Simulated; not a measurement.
## Formation energy and levels of the substitutional impurity Li_Al in Al2O3 (R-3c)

Charge states of Li_Al in Al2O3 (R-3c), set against the band edges. Model: a cell of 80 host atoms with 1 Al taken out and 1 Li put in.

Calculated with an electronic-structure code; place-levels on PBEsol runs: charge-transition levels and formation energies with image-charge correction and potential alignment at the atomic sites; PAW set soft_1.

**What experiment says.**

For Al2O3, alpha (corundum) (high-purity reference sample), “Multi-petahertz electron interference in Cr:Al2O3 solid-state material” (2018, pmc:5906618) quotes earlier work: band gap (optical band gap of host from absorption) 8.7 eV [literature value quoted for a high-purity sample; optical absorption edge, temperature …].

## (1) The starting structure

The cell holds 80 atoms: 31 Al, 1 Li and 48 O. Cell: a = 10.278 Å, b = 10.278 Å, c = 10.278 Å, α = 55.3°, β = 55.3°, γ = 55.3°. It derives from Al2O3 (space group R-3c). Nearest the centre at fractional (0.426, 0.426, 0.426): Li2 at 0.00 Å, O49 at 1.86 Å, O20 at 1.86 Å, O26 at 1.86 Å, O47 at 1.97 Å, O25 at 1.97 Å, O18 at 1.97 Å, Al1 at 2.66 Å.

As a file:

```xyz
80
Lattice="4.7733 2.7559 8.6752 -4.7733 2.7559 8.6752 0.0000 -5.5117 8.6752" Properties=species:S:1:pos:R:3 pbc="T T T"
Al    0.0000    0.0000    8.4317
Li    0.0000    0.0000   11.0876
Al    0.0000    0.0000    1.9253
Al    0.0000    0.0000    4.5811
O     0.9268   -1.3779    5.4220
O     1.6567    0.1137    7.5908
O    -1.6567   -0.1137    5.4220
O     0.7299    1.4916    5.4220
O    -0.7299   -1.4916    7.5908
O    -0.9268    1.3779    7.5908
Al    0.0000   -2.7559   12.7694
Al    0.0000   -2.7559   15.4252
Al    0.0000   -2.7559    6.2629
Al    0.0000   -2.7559    8.9188
O     0.9268   -4.1338    9.7597
O     1.6567   -2.6422   11.9285
O    -1.6567   -2.8696    9.7597
O     0.7299   -1.2642    9.7597
O    -0.7299   -4.2475   11.9285
O    -0.9268   -1.3779   11.9285
Al   -2.3867    1.3779   12.7694
Al   -2.3867    1.3779   15.4252
Al   -2.3867    1.3779    6.2629
Al   -2.3867    1.3779    8.9188
O    -1.4598    0.0000    9.7597
O    -0.7299    1.4916   11.9285
O    -4.0434    1.2642    9.7597
O    -1.6567    2.8696    9.7597
O    -3.1166   -0.1137   11.9285
O    -3.3135    2.7559   11.9285
Al   -2.3867   -1.3779   17.1070
Al   -2.3867   -1.3779   19.7628
Al   -2.3867   -1.3779   10.6005
Al   -2.3867   -1.3779   13.2564
O    -1.4598   -2.7559   14.0973
O    -0.7299   -1.2642   16.2661
O    -4.0434   -1.4916   14.0973
O    -1.6567    0.1137   14.0973
O    -3.1166   -2.8696   16.2661
O    -3.3135    0.0000   16.2661
Al    2.3867    1.3779   12.7694
Al    2.3867    1.3779   15.4252
Al    2.3867    1.3779    6.2629
Al    2.3867    1.3779    8.9188
O     3.3135    0.0000    9.7597
O     4.0434    1.4916   11.9285
O     0.7299    1.2642    9.7597
O     3.1166    2.8696    9.7597
O     1.6567   -0.1137   11.9285
O     1.4598    2.7559   11.9285
Al    2.3867   -1.3779   17.1070
Al    2.3867   -1.3779   19.7628
Al    2.3867   -1.3779   10.6005
Al    2.3867   -1.3779   13.2564
O     3.3135   -2.7559   14.0973
O     4.0434   -1.2642   16.2661
O     0.7299   -1.4916   14.0973
O     3.1166    0.1137   14.0973
O     1.6567   -2.8696   16.2661
O     1.4598    0.0000   16.2661
Al    0.0000    2.7559   17.1070
Al    0.0000    2.7559   19.7628
Al    0.0000    2.7559   10.6005
Al    0.0000    2.7559   13.2564
O     0.9268    1.3779   14.0973
O     1.6567    2.8696   16.2661
O    -1.6567    2.6422   14.0973
O     0.7299    4.2475   14.0973
O    -0.7299    1.2642   16.2661
O    -0.9268    4.1338   16.2661
Al    0.0000    0.0000   21.4446
Al    0.0000    0.0000   24.1004
Al    0.0000    0.0000   14.9382
Al    0.0000    0.0000   17.5940
O     0.9268   -1.3779   18.4349
O     1.6567    0.1137   20.6037
O    -1.6567   -0.1137   18.4349
O     0.7299    1.4916   18.4349
O    -0.7299   -1.4916   20.6037
O    -0.9268    1.3779   20.6037
```

The host's dielectric constants go in as inputs: (3.29, 3.29, 3.26) for the electrons alone, (9.66, 9.66, 11.75) with the ions, from a response run on this crystal (DFPT, PBEsol) at that run's own cell.

The cell's shortest repeat is 9.5 Å.

## (2) What was run first

Levels follow from differences of total energies between charge states, each relaxed by itself.

Random displacements of about 0.05 Å break the site symmetry at the start, so that the relaxation can reach a distorted minimum if there is one. Forces are taken at one point at (¼, ¼, ¼). The cell holds 2 electrons more than the neutral one, with a uniform background that keeps it neutral on the whole.

The sampling was tested on the host first: at the k-points planned (1x1x1 shifted 0.25 0.25 0.25) its energy lies 0.004 eV an atom from the dense-mesh value, under the bound of 0.02 eV set for this test; that bounds the host's error, not the defect's.

One of the inputs; charge, spin and start change from state to state.

qm2.relax/input.yaml reads:

```yaml
crystal:
  lattice:
    - [2.38665266, 1.37793456, 4.33762254]
    - [-2.38665266, 1.37793456, 4.33762254]
    - [0.0, -2.75586912, 4.33762254]
  atoms:
    - { symbol: Al, position: [0.6479532, 0.6479532, 0.6479532] }
    - { symbol: Al, position: [0.8520468, 0.8520468, 0.8520468] }
    - { symbol: Al, position: [0.1479532, 0.1479532, 0.1479532] }
    - { symbol: Al, position: [0.3520468, 0.3520468, 0.3520468] }
    - { symbol: O, position: [0.44416831, 0.05583169, 0.75] }
    - { symbol: O, position: [0.94416831, 0.25, 0.55583169] }
    - { symbol: O, position: [0.05583169, 0.75, 0.44416831] }
    - { symbol: O, position: [0.75, 0.44416831, 0.05583169] }
    - { symbol: O, position: [0.25, 0.55583169, 0.94416831] }
    - { symbol: O, position: [0.55583169, 0.94416831, 0.25] }
  supercell: [2, 2, 2]
  defects: [{ substitution: { at: 1, symbol: Li } }]
total_charge: -2
basis:
  ecutwfc: 420
  xc_grid: 2
hamiltonian:
  xc: pbesol
  pseudopotentials: { kind: paw, paw: { folder: soft_1 }, xc_functional: pbe }
kpoints:
  mp_grid: { grid: [1, 1, 1], shift: [0.25, 0.25, 0.25] }
scf:
  occupations: { method: fixed }
  max_iter: 60
output:
  forces: true
  charged_corrections: { epsilon: [3.29, 3.29, 3.26], static_epsilon: [9.66, 9.66, 11.75] }
relax:
  f_tol: 0.02
  max_steps: 80
  random_displacement: { amplitude: 0.05, seed: 9409 }
checkpoint:
  write: "../qm2.relax.run"
  compress: false
  write_wavefunctions: true
  write_every: 100000
```

Launch:

```console
$ dft run input.yaml --threads 4 --pin off --max-ram 7536MiB --backend cpu --events-out ev --progress --plain --runs-dir out
```

The relaxed structure is kept and the sampling changed to a 2×2×2 shifted mesh.

The run of this state that the levels use, under PBEsol:

qm2.point/input.yaml reads:

```yaml
crystal:
  checkpoint: "../qm2.relax.run"
  host: checkpoint
total_charge: -2
basis:
  ecutwfc: 420
  xc_grid: 2
hamiltonian:
  xc: pbesol
  pseudopotentials: { kind: paw, paw: { folder: soft_1 }, xc_functional: pbe }
kpoints:
  mp_grid: { grid: [2, 2, 2], shift: [0.5, 0.5, 0.5] }
scf:
  occupations: { method: fermi_dirac, width: 0.01 }
  max_iter: 60
output:
  forces: true
  eigenvalues: true
  charged_corrections:
    epsilon: [3.29, 3.29, 3.26]
    static_epsilon: [9.66, 9.66, 11.75]
    defect_position: [0.426023, 0.426023, 0.426023]
  eigenstates: { localisation: true }
  populations: true
checkpoint:
  read: "../qm2.relax.run"
  write: "../qm2.point.run"
  compress: false
  write_wavefunctions: false
  write_every: 100000
```

Relaxations under PBEsol at one point at (¼, ¼, ¼); times on 4 threads of Arm Neoverse V1, shared host:

| charge | moment (μB) | occupations | outcome | steps | largest displacement against the far atoms (Å) | time |
| --- | --- | --- | --- | --- | --- | --- |
| −2 | 0 | fixed | converged | 7 | 0.16 | 61 s |
| −1 | 1 | fixed | converged | 7 | 0.12 | 3.5 min |
| 0 | 0 | fixed | not converged | - | - | 33 s |
| 0 | 0 | fermi-dirac | converged | 5 | 0.13 | 58 s |
| 0 | 2 | fixed | converged | 8 | 0.13 | 3.8 min |
| +1 | 1 | fixed | converged | 9 | 0.14 | 5.5 min |
| +1 | 3 | fixed | converged | 10 | 0.14 | 4.3 min |

Single points under PBEsol at a 2×2×2 shifted mesh; times on 4 threads of Arm Neoverse V1, shared host:

| charge | moment (μB) | occupations | outcome | time |
| --- | --- | --- | --- | --- |
| −2 | 0 | fermi-dirac | converged | 65 s |
| −1 | 1 | fermi-dirac | converged | 3.1 min |
| 0 | 0 | fermi-dirac | converged | 79 s |
| 0 | 2 | fermi-dirac | converged | 3 min |
| +1 | 1 | fermi-dirac | converged | 4.2 min |
| +1 | 3 | fermi-dirac | converged | 3.1 min |

Distances (Å) from Li2 to the nearest atoms after relaxation with PBEsol:

| charge | moment (μB) | 1. | 2. | 3. | 4. | 5. | 6. |
| --- | --- | --- | --- | --- | --- | --- | --- |
| −2 | 0 | O 1.91 | O 1.91 | O 1.91 | O 2.18 | O 2.18 | O 2.18 |
| −1 | 1 | O 1.93 | O 1.93 | O 1.93 | O 2.15 | O 2.15 | O 2.15 |
| 0 | 0 | O 1.94 | O 1.94 | O 1.94 | O 2.14 | O 2.14 | O 2.14 |
| 0 | 2 | O 1.96 | O 1.96 | O 1.96 | O 2.11 | O 2.11 | O 2.11 |
| +1 | 1 | O 1.92 | O 1.94 | O 1.97 | O 2.14 | O 2.14 | O 2.17 |
| +1 | 3 | O 1.94 | O 1.96 | O 1.99 | O 2.08 | O 2.13 | O 2.14 |

## (3) Placing the levels, PBEsol

A charged cell interacts with its images and the background, and its potential has another zero than the host's. place-levels removes the first by a point-charge model, screened by the static dielectric constant since the ions have relaxed around the charge, and the second by comparing potentials at atoms far from the defect.

The host is a run of the defect-free crystal in the same cutoffs, grids and k-points, so that basis and sampling errors cancel in part in the differences. The host is run in a cell of 10 atoms on a matching mesh. Its band edges are searched through the zone by a band path, so the gap is smaller than, or equal to, that on the mesh. Chemical potentials are energies per atom of Al (fcc) and Li (bcc), run with the same functional and cutoff.

levels.point.yaml reads:

```yaml
host:
  run: host.point.run
states: [qm2.point.run, qm1_M1.point.run, q0.point.run, q0_M2.point.run, qp1_M1.point.run, qp1_M3.point.run]
geometry_from:
  qm2.point.run: qm2.relax.run
  qm1_M1.point.run: qm1_M1.relax.run
  q0.point.run: q0.relax_smeared.run
  q0_M2.point.run: q0_M2.relax.run
  qp1_M1.point.run: qp1_M1.relax.run
  qp1_M3.point.run: qp1_M3.relax.run
  host.point.run: host.relax.run
chemical_potentials:
  Al:
    energy: -524.554572
    dataset: <sha256 of the dataset>
  Li:
    energy: -202.997011
    dataset: <sha256 of the dataset>
epsilon: [3.29, 3.29, 3.26]
static_epsilon: [9.66, 9.66, 11.75]
vertical:
  - { from: qm2.point.run, to: qm2.point_neutral.run }
  - { from: qm1_M1.point.run, to: qm1_M1.point_neutral.run }
  - { from: qp1_M1.point.run, to: qp1_M1.point_neutral.run }
  - { from: qp1_M3.point.run, to: qp1_M3.point_neutral.run }
```

Launch:

```console
$ dft place-levels levels.point.yaml -- --threads 4 --pin off --max-ram 7536MiB
```

Numbers of over 12 decimals in the logs are rounded to 6 here.

The log of the run:

```text
[... repeated set-up lines and file paths are left out, and long positions are rounded to six places ...]
(+1/0) 0.000 eV above the valence edge (-0.106 eV without the band-filling correction), 6.038 eV under the conduction edge
(0/-1) 0.382 eV above the valence edge, 5.656 eV under the conduction edge
(-1/-2) 0.935 eV above the valence edge, 5.103 eV under the conduction edge
formation energy of charge +1: +7.262 eV with the Fermi level at the valence edge
formation energy of charge 0: +7.262 eV with the Fermi level at the valence edge
formation energy of charge -1: +7.644 eV with the Fermi level at the valence edge
formation energy of charge -2: +8.579 eV with the Fermi level at the valence edge
vertical -2 to 0: no energy, since no alignment is typed
  the change from vertical[0].from (qm2.point.run) to vertical[0].to (qm2.point_neutral.run): by its potential at epsilon [3.29, 3.29, 3.26] it stands at 0.453 0.452 0.453, with an rms radius of about 4.2 Å (2.4 2.4 2.4 Å across the planes of the cell's [...]
vertical -1 to 0: no energy, since no alignment is typed
  the change from vertical[1].from (qm1_M1.point.run) to vertical[1].to (qm1_M1.point_neutral.run): by its potential at epsilon [3.29, 3.29, 3.26] it stands at 0.461 0.462 0.462, with an rms radius of about 4.5 Å (2.6 2.6 2.6 Å across the planes of the cell's [...]
vertical +1 to 0: no energy, since no alignment is typed
  the change from vertical[2].from (qp1_M1.point.run) to vertical[2].to (qp1_M1.point_neutral.run): by its potential at epsilon [3.29, 3.29, 3.26] it stands at 0.412 0.434 0.372, with an rms radius of about 4.1 Å (2.3 2.5 2.4 Å across the planes of the cell's [...]
vertical +1 to 0: no energy, since no alignment is typed
[...]
of vertical[0].from (qm2.point.run): it parts from the run at its places by a charge that spreads by about 2.4 Å along one vector (1.4 Å or more is wide), by its potential at epsilon [3.29, 3.29, 3.26], taken for that of held ions (one typed too small [...]
  vertical[0].to (qm2.point_neutral.run): levels filled in part (TS 0.015 eV): its energy is of no whole electron's
  vertical[1].from (qm1_M1.point.run): levels filled in part (TS 0.003 eV): its energy is of no whole electron's
  of vertical[1].from (qm1_M1.point.run): it parts from the run at its places by a charge that spreads by about 2.6 Å along one vector (1.4 Å or more is wide), by its potential at epsilon [3.29, 3.29, 3.26], taken for that of held ions (one typed too small [...]
  vertical[1].to (qm1_M1.point_neutral.run): levels filled in part (TS 0.012 eV): its energy is of no whole electron's
  vertical[2].from (qp1_M1.point.run): levels filled in part (TS 0.008 eV): its energy is of no whole electron's
  of vertical[2].from (qp1_M1.point.run): its displacements don't fall off away from the defect: farther atoms stand 0.013 Å off the host's places. [...]
  vertical[2].to (qp1_M1.point_neutral.run): levels filled in part (TS 0.009 eV): its energy is of no whole electron's
  of vertical[2].to (qp1_M1.point_neutral.run): its displacements don't fall off away from the defect: farther atoms stand 0.013 Å off the host's places. [...]
  vertical[3].from (qp1_M3.point.run): levels filled in part (TS 0.007 eV): its energy is of no whole electron's
  of vertical[3].from (qp1_M3.point.run): its displacements don't fall off away from the defect: farther atoms stand 0.013 Å off the host's places. [...]
  vertical[3].to (qp1_M3.point_neutral.run): levels filled in part (TS 0.009 eV): its energy is of no whole electron's
  of vertical[3].to (qp1_M3.point_neutral.run): its displacements don't fall off away from the defect: farther atoms stand 0.013 Å off the host's places. [...]
```

It took 0.68 s on 4 threads of Arm Neoverse V1, shared host.

Levels between the charges placed, in eV above the valence top:

|  | gap (eV) | (+1/0) | (0/−1) | (−1/−2) |
| --- | --- | --- | --- | --- |
| PBEsol | 6.04 | 0.00 | 0.38 | 0.93 |

Corrections by state:

| charge | moment (μB) | image terms and alignment (eV) | band filling (eV) | ε used | over the lowest of its charge, as the program ranks them, band filling apart (eV) |
| --- | --- | --- | --- | --- | --- |
| +1 | 3.0 | -0.055 | -0.106 | principal values (9.66, 9.66, 11.75) | 0.000 |
| 0 | 2.0 | 0.000 | - | - | 0.000 |
| −1 | 1.0 | 0.417 | - | principal values (9.66, 9.66, 11.75) | 0.000 |
| −2 | 0.0 | 1.227 | - | principal values (9.66, 9.66, 11.75) | 0.000 |
| +1 | 1.0 | -0.063 | - | principal values (9.66, 9.66, 11.75) | 0.045 |
| 0 | 0.0 | 0.000 | - | - | 0.065 |

The charged structures listed were also run neutral, and place-levels reads from each pair, by the potential or the spins, how wide the charge is by which they differ; that can be the carrier of either run.

| charge | rms radius (Å) | spread where it is widest against the cell (Å) | wide from (Å) | reading |
| --- | --- | --- | --- | --- |
| +1 | 3.9 | 2.30 | 1.36 | wide |
| −1 | 4.5 | 2.61 | 1.36 | wide |
| −2 | 4.2 | 2.43 | 1.36 | wide |

The neutral runs of these pairs need not share the spin of the lowest neutral state, and very wide values only mean spread over the cell.

From the program's caveats on the states, each cut to its opening words:

- charge +1 (3 μB): it parts from the run at its places by a charge that spreads by about 2.3 Å along one vector (1.4 Å or more is wide), by its potential at epsilon [3.29, 3.29, [...]
- charge +1 (3 μB): a band-filling correction moves a carrier to the host's band edge, which changes its energy by -0.106 eV
- charge +1 (3 μB), +1 (1 μB): its displacements don't fall off away from the defect: farther atoms stand 0.013 Å off the host's places
- charge 0 (2 μB): its displacements don't fall off away from the defect: farther atoms stand 0.01 Å off the host's places
- charge −1 (1 μB): it parts from the run at its places by a charge that spreads by about 2.6 Å along one vector (1.4 Å or more is wide), by its potential at epsilon [3.29, 3.29, [...]
- charge −2: it parts from the run at its places by a charge that spreads by about 2.4 Å along one vector (1.4 Å or more is wide), by its potential at epsilon [3.29, 3.29, [...]
- charge +1 (1 μB): it parts from the run at its places by a charge that spreads by about 2.5 Å along one vector (1.4 Å or more is wide), by its potential at epsilon [3.29, 3.29, [...]
- charge +1 (1 μB): its moments are held at its close (magnetization.spin_locking), by a field of 0.008 eV a Bohr magneton, and its energy and levels are of the state that this [...]

The host's formation energy from the elements is -3.093 eV per atom; it sets how far the chemical potentials can move.

Limit set by the element alone; other compounds of these elements are not counted. Chemical potentials from the elements' reference states: Al 0.00 eV, O -5.15 eV, Li 0.00 eV. Formation energies (Al-rich), with the Fermi level at the valence top and at the conduction bottom (gap 6.04 eV):

| charge | at valence top (eV) | at conduction bottom (eV) | correction included (eV) |
| --- | --- | --- | --- |
| +1 | 7.26 | 13.30 | -0.16 |
| 0 | 7.26 | 7.26 | 0.00 |
| −1 | 7.64 | 1.61 | 0.42 |
| −2 | 8.58 | -3.50 | 1.23 |

| Fermi level (eV) | lowest formation energy (eV) |
| --- | --- |
| 0.00 | 7.26 |
| 0.55 | 7.10 |
| 1.10 | 6.39 |
| 1.65 | 5.29 |
| 2.19 | 4.19 |
| 2.74 | 3.09 |
| 3.30 | 1.99 |
| 3.84 | 0.89 |
| 4.39 | -0.21 |
| 4.94 | -1.30 |
| 5.49 | -2.40 |
| 6.04 | -3.50 |

Limit set by the element alone; other compounds of these elements are not counted. Chemical potentials from the elements' reference states: O 0.00 eV, Al -7.73 eV, Li 0.00 eV. Formation energies (O-rich), with the Fermi level at the valence top and at the conduction bottom (gap 6.04 eV):

| charge | at valence top (eV) | at conduction bottom (eV) | correction included (eV) |
| --- | --- | --- | --- |
| +1 | -0.47 | 5.57 | -0.16 |
| 0 | -0.47 | -0.47 | 0.00 |
| −1 | -0.09 | -6.13 | 0.42 |
| −2 | 0.85 | -11.23 | 1.23 |

(Fermi level (eV), lowest formation energy (eV)): (0.00, -0.47), (0.55, -0.64), (1.10, -1.35), (1.65, -2.44), (2.19, -3.54), (2.74, -4.64), (3.30, -5.74), (3.84, -6.84), (4.39, -7.94), (4.94, -9.04), (5.49, -10.13), (6.04, -11.23)

## (4) What came out

- gap of the host: 6.04 eV (PBEsol)
- level (plus 1/0): 0.00 eV above the valence top (-0.11 eV above the valence top without the band-filling term)
- level (0/minus 1): 0.38 eV above the valence top
- level (minus 1/minus 2): 0.93 eV above the valence top
- lowest of the charges placed, just above the valence top (0.02 eV): 0
- lowest of the charges placed, just below the conduction bottom (0.02 eV): −2
- lowest formation energy at mid-gap of the charges run, Al-rich: 2.54 eV
- lowest formation energy at mid-gap of the charges run, O-rich: -5.19 eV

In words: Of the charges placed (−2, −1, 0 and +1), the lowest changes at 0.38 eV (0/−1) and 0.93 eV (−1/−2) above the valence top, in a gap of 6.04 eV. (0/−1) lies nearer to a band edge than the share of the finite-size correction in it (0.42 eV), and that correction holds for a localised charge alone. Charges below −2 were not placed, so these runs say nothing of levels that involve them. States placed: +1 at 3 μB and 1 μB; 0 at 2 μB and 0 μB; −1 at 1 μB; −2 at 0 μB. Other spin states or structures, where not listed, weren't placed. The program finds carriers beyond a band edge of the host and adds a band-filling term at charge +1 (-0.11 eV); steps to such a charge show no bound level, and a defect level inside a band would be read the same way. Li is taken at its element; compounds, which aren't counted here, bound the chemical potentials and would shift these formation energies. The lowest formation energy (O-rich) is negative across the gap, so the defect would form by itself: these chemical potentials lie beyond what competing compounds allow, or the host is unstable against it. Limits: PBEsol makes the gap too small and tends to spread out bound carriers; where a gas molecule sets a chemical potential or the host's formation energy, its binding is uncorrected; force components of up to 0.17 eV/Å remain in a run at the final settings.

Calculation against experiment:

| quantity | measured | PBEsol |
| --- | --- | --- |
| band gap (least gap of the host; the measured gap is an optical one, which needn't be the least gap) (eV) | 8.7 | 6.04 (-2.66 eV) |

Measured values from pmc:5906618 (2018).

**Verdict.** The band gap is off by -2.66 eV: a clear miss. Local and semilocal functionals usually give gaps below the measured ones. An optical gap can lie under the band gap by the exciton's binding. Zero-point and thermal motion shift the measured gap.

[Logs are printed without paths, hosts, clocks, repeated set-up lines and the standing remarks that a program may print on its own settings, such as how far it seeks lower states.]

[Hosts, paths, dates, database ids (printed as entryN), source tags and the programs' standing remarks are cut or masked in the printed files.]

[Where a table of states has a column of steps, it counts the stored structures, which are thinned; the runs took as many ionic steps or more.]

[A defect's name tells the site on which it was built; relaxed atoms can leave that site.]

[For some hosts the program warned that the k-mesh of the response run may be too coarse for force constants and the static dielectric constant; such warnings are not shown here.]
